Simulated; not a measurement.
Records of electronic-structure calculations.

Phonon-limited resistivity of CmAs (Fm-3m). The structure is cubic, space group Fm-3m (No. 225). The conventional cell has a = 5.901 Å, b = 5.901 Å, c = 5.901 Å, α = 90.00°, β = 90.00°, γ = 90.00°. Nearest to Cm lie 6 As at 2.95 Å. Nearest to As lie 6 Cm at 2.95 Å. Farther neighbours are not listed. The calculation used DFT PBE, scalar-relativistic, plane waves, PAW, with cutoff 420 eV, 9×9×9 k-mesh, Gaussian occupations, smearing width 0.15 eV, collinear spin, 12×12×12 scattering mesh, masses initial Cm: 247.07 amu, 3×3×3 q-mesh, starting moments 7.37 0 μB in one of its runs. The run is PBE, q 3×3×3, k 9×9×9, scattering 12×12×12 and the coupling constant λ is spin up: 0.154; spin down: 0.0415. The log mean phonon energy ħω_log is spin up: 14.2 meV; spin down: 10.5 meV, the states at the Fermi level are spin up: 0.178 states/eV/spin/cell; spin down: 0.123 states/eV/spin/cell and the resistivity at 300 K is 33.8 μΩ cm. The Drude plasma energy is spin up: 1.80 eV; spin down: 0.816 eV and the resistivity times mean free path is 71.3 × 10⁻¹⁶ Ω m². The change between its two finest scattering meshes is λ 61 %, resistivity at 300 K 24 % and the time of that run is 2.5 min. It took 9 runs, 3.9 min in all on 8 threads of Arm Neoverse V2, shared host (the runs of this entry). On the last rung that gave a resistivity at the base settings (q 3×3×3, k 9×9×9, scattering 12×12×12), CmAs (Fm-3m) has λ = 0.11 and a phonon-limited resistivity of 33.8 μΩ cm at 300 K. The coupling is weak (λ = 0.11), so phonons raise the electrons' mass at the Fermi surface by about 11 % in the mean of the spin channels, weighted by their densities of states, if this value holds on finer meshes. In doubt: an open 5f shell, unless half filled, can sit in one of many states (in some of the runs), so energies may not be the lowest and differences between runs may mislead. The run is spin-polarised, with a total moment of 6.96 μB a cell (absolute 7.14). The resistivity is not converged: the component that moves most changes by 24 % between the two finest meshes at 300 K. No spin–orbit coupling, which matters for Cm. The cell is held at the measured volume. In the run quoted no mode is imaginary at the wavevectors of the 3×3×3 mesh; wavevectors off that mesh are interpolated. Only scattering by harmonic phonons counts; impurities, grain boundaries, magnons and spin disorder and thermal expansion are left out. The magnetic order is the one started from and need not be the ground state. The volume is held at the measured value, where the last the program ground state gives a pressure of 0.99 GPa.

[Hosts, paths, dates, database ids (printed as entryN), source tags and the programs' standing remarks are cut or masked in the printed files.]
